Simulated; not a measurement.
# Bands by layer and vacuum level of monolayer SnO, strain +3 %, part 3 of 3

How far below the vacuum do the levels of monolayer SnO, strain +3 % lie, and where along the normal do they sit? Spin–orbit coupling is left out of the bands unless a step names it.

DFT, PBEsol, plane-wave PAW, scalar-relativistic; PAW set soft_1.

So far, gap on the k-mesh (eV): step 2 (relaxation) 2.45.

### Step 3. Layer-resolved bands, DOS and potential (continued)

The broadened DOS, unweighted empty DOS by E, zero at the valence-band maximum; read off at these points:

E (eV), broadened DOS, unweighted empty DOS (states/eV/cell) and a bar:
```
    -0.97       0.00 
    -0.77       0.00 
    -0.57       0.00 
    -0.27       0.00 
    -0.07       0.00 
     0.03       0.00 
     0.13       0.00 
     0.33       0.00 
     0.53       0.00 
     0.73       0.00 
     1.03       0.00 
     1.23       0.00 
     1.43       0.00 
     1.63       0.00 
     1.83       0.00 
     2.03       0.04 
     2.33       0.38 ##
     2.53       0.93 ######
     2.73       1.77 ###########
     2.93       2.69 #################
     3.13       3.15 ###################
     3.23       3.17 ###################
     3.33       3.13 ###################
     3.63       2.95 ##################
     3.83       2.54 ################
     4.03       1.75 ###########
     4.23       1.13 #######
     4.43       1.21 #######
     4.63       1.91 ############
     4.93       3.63 ######################
     5.13       4.72 #############################
     5.33       4.88 ##############################
```

Recipe: projected DOS times atomic cross section and asymmetry factor (unpolarised light, 54.7° from the beam), occupied states only, Fermi edge at 300 K, a Lorentzian width of 0.1 eV growing by 0.03 eV per eV of binding energy, and a resolution of 0.15 eV. Each atom is damped by exp[−depth/(λ cos θ)], θ = 0° from the normal, λ from the universal curve. Curves are cut 10 eV under the photon energy, above any shell that the free atom's threshold puts out of reach, or at the lower edge of the window: 11.2 eV at 21.2 eV, 22.5 eV at 100 eV, 22.5 eV at 1486.7 eV, 22.5 eV at 8047.8 eV and 22.5 eV at 9251.7 eV. Matrix elements of the solid and inelastic losses aren't modelled, nor non-dipole terms, which matter above 3 keV.

Share of each shell in the spectrum's area (%), by photon energy:

| shell | 21.2 eV | 100 eV | 1486.7 eV | 8047.8 eV | 9251.7 eV |
| --- | --- | --- | --- | --- | --- |
| Sn 5s | 0.1 | 1.4 | 2.6 | 17.3 | 20.4 |
| Sn 5p | 5.6 | 0.4 | 1.4 | 5.0 | 5.5 |
| Sn 4d | 0.0 | 50.7 | 91.0 | 71.9 | 68.1 |
| O 2s | 0.0 | 11.7 | 4.2 | 5.6 | 5.8 |
| O 2p | 94.3 | 35.7 | 0.8 | 0.2 | 0.2 |

Cross sections used, in Mb an electron:

| shell | 21.2 eV | 100 eV | 1486.7 eV | 8047.8 eV | 9251.7 eV |
| --- | --- | --- | --- | --- | --- |
| Sn 5s | 0.0091 | 0.032 | 6.1e-4 | 2.4e-5 | 1.8e-5 |
| Sn 5p | 0.64 | 0.012 | 3.7e-4 | 7.9e-6 | 5.4e-6 |
| Sn 4d | - | 0.20 | 0.0037 | 1.7e-5 | 1.0e-5 |
| O 2s | - | 0.26 | 9.4e-4 | 7.3e-6 | 4.8e-6 |
| O 2p | 2.7 | 0.29 | 6.3e-5 | 9.4e-8 | 5.3e-8 |

Regions along c: top from 9.7 to 14.0 Å, middle from 8.3 to 9.5 Å. The top region's edge passes close to a layer, so the weights are only a guide.

States with weight above 0.08 nearest the zero at S of the zone, within the window kept, -6.7 to 6.1 eV (levels that the program groups as degenerate share a row):

| E (eV) | weight, total | weight, top | weight, middle |
| --- | --- | --- | --- |
| -3.86 | 1.00 | 0.14 | 0.60 |
| -3.86 | 1.00 | 0.14 | 0.60 |
| -3.39 | 1.00 | 0.10 | 0.80 |
| -3.39 | 1.00 | 0.03 | 0.80 |
| -0.61 | 1.00 | 0.06 | 0.35 |
| -0.61 | 1.00 | 0.55 | 0.35 |
| 3.10 | 1.00 | 0.08 | 0.21 |
| 3.10 | 1.00 | 0.66 | 0.21 |
| 5.25 | 1.00 | 0.06 | 0.50 |
| 5.26 | 1.00 | 0.37 | 0.50 |

States with weight above 0.08 nearest the zero at Γ of the zone, within the window kept, -6.7 to 6.1 eV (levels that the program groups as degenerate share a row):

| E (eV) | weight, total | weight, top | weight, middle |
| --- | --- | --- | --- |
| -4.96 | 1.00 | 0.06 | 0.79 |
| -4.77 | 1.00 | 0.07 | 0.77 |
| -3.91 | 1.00 | 0.38 | 0.19 |
| -2.82 | 1.00 | 0.04 | 0.86 |
| -2.12 | 1.00 | 0.09 | 0.66 |
| -1.07 | 1.00 | 0.03 | 0.90 |
| -0.08 | 1.00 | 0.26 | 0.40 |
| 2.48 | 1.00 | 0.25 | 0.41 |
| 2.61 | 1.00 | 0.20 | 0.50 |
| 5.05 | 1.00 | 0.13 | 0.04 |

States with weight above 0.08 nearest the zero at N of the zone, within the window kept, -6.7 to 6.1 eV (levels that the program groups as degenerate share a row):

| E (eV) | weight, total | weight, top | weight, middle |
| --- | --- | --- | --- |
| -4.14 | 1.00 | 0.16 | 0.50 |
| -3.56 | 1.00 | 0.15 | 0.53 |
| -1.81 | 1.00 | 0.02 | 0.91 |
| -1.20 | 1.00 | 0.37 | 0.23 |
| -0.65 | 1.00 | 0.01 | 0.93 |
| -0.58 | 1.00 | 0.38 | 0.22 |
| 2.93 | 1.00 | 0.38 | 0.18 |
| 2.94 | 1.00 | 0.42 | 0.11 |
| 4.98 | 1.00 | 0.38 | 0.20 |
| 5.33 | 1.00 | 0.38 | 0.21 |

States with weight above 0.08 nearest the zero at P of the zone, within the window kept, -6.7 to 6.1 eV (levels that the program groups as degenerate share a row):

| E (eV) | weight, total | weight, top | weight, middle |
| --- | --- | --- | --- |
| -4.14 | 1.00 | 0.16 | 0.50 |
| -3.56 | 1.00 | 0.15 | 0.53 |
| -1.81 | 1.00 | 0.02 | 0.91 |
| -1.20 | 1.00 | 0.37 | 0.23 |
| -0.65 | 1.00 | 0.01 | 0.93 |
| -0.58 | 1.00 | 0.38 | 0.22 |
| 2.93 | 1.00 | 0.38 | 0.18 |
| 2.94 | 1.00 | 0.42 | 0.11 |
| 4.98 | 1.00 | 0.38 | 0.20 |
| 5.33 | 1.00 | 0.38 | 0.21 |

The largest force component on a free atom is 0.031 eV/Å, a little over the usual target of 0.03 eV/Å.

### Step 4. Summary of results

```yaml
ionisation_potential: 5.21 eV
electron_affinity_kohn_sham: 2.77 eV
```

In words: The valence top of monolayer SnO, strain +3 % lies 5.21 eV below the vacuum and the lowest empty level 2.77 eV. The gap on the path is indirect, between two points on the line from P to Γ. At 21.2 eV the valence spectrum has its highest listed peaks within 10.8 eV at 1.0 eV (O 2p), 2.4 eV (O 2p), 3.3 eV (O 2p), 3.9 eV (O 2p) and 4.7 eV (O 2p). At 1486.7 eV the valence spectrum has its highest listed peaks within 13 eV at 0.1 eV (Sn 5s), 0.6 eV (Sn 5s), 1.1 eV (mixed, Sn 5s leading), 4.8 eV (mixed, Sn 5s leading) and 6.8 eV (Sn 5s), and the deeper Sn 4d line at 20.3 eV is higher still (without the spin–orbit splitting that a measurement shows). The shell named is the one with most of the intensity, cross sections included, not always the one with most states there. In the main run, from 1486.7 eV towards hard X-rays the Sn 5s share grows by 18 points, as its cross section falls more slowly with photon energy than those of the shells it gains on. The strain counts from the parent's lattice, not from this functional's own. Where the k-mesh misses a band edge that the path finds, ionisation potential and affinity are moved to the path's edges (step: bands). Semilocal functionals put filled localised shells such as Sn 4d too near the top of the filled states. Spin–orbit coupling is left out, which matters for the heavy atoms here. The affinity uses the Kohn–Sham gap, which is too small, so the true affinity is lower and the true ionisation potential usually higher.

Measured cost of the runs behind these results (SnO, 4 atoms, cutoff 420 eV), all on 4 threads of Arm Neoverse V1, shared host:

| run | level | k-mesh | wall time |
| --- | --- | --- | --- |
| relaxation of atoms | PBEsol+D3(BJ) | 6×6×1 | 11 s |
| SCF, states at listed k-points and DOS | PBEsol | 8×8×1 | 14 s |

[Logs are printed without paths, hosts, clocks, repeated set-up lines and the standing remarks that a program may print on its own settings, such as how far it seeks lower states.]

[Hosts, paths, dates, database ids (printed as entryN), source tags and the programs' standing remarks are cut or masked in the printed files.]

[Maps of the electrostatic potential energy from the program leave out the sawtooth potential of an applied field or a dipole correction, so their vacuum need not be flat; work functions include it.]
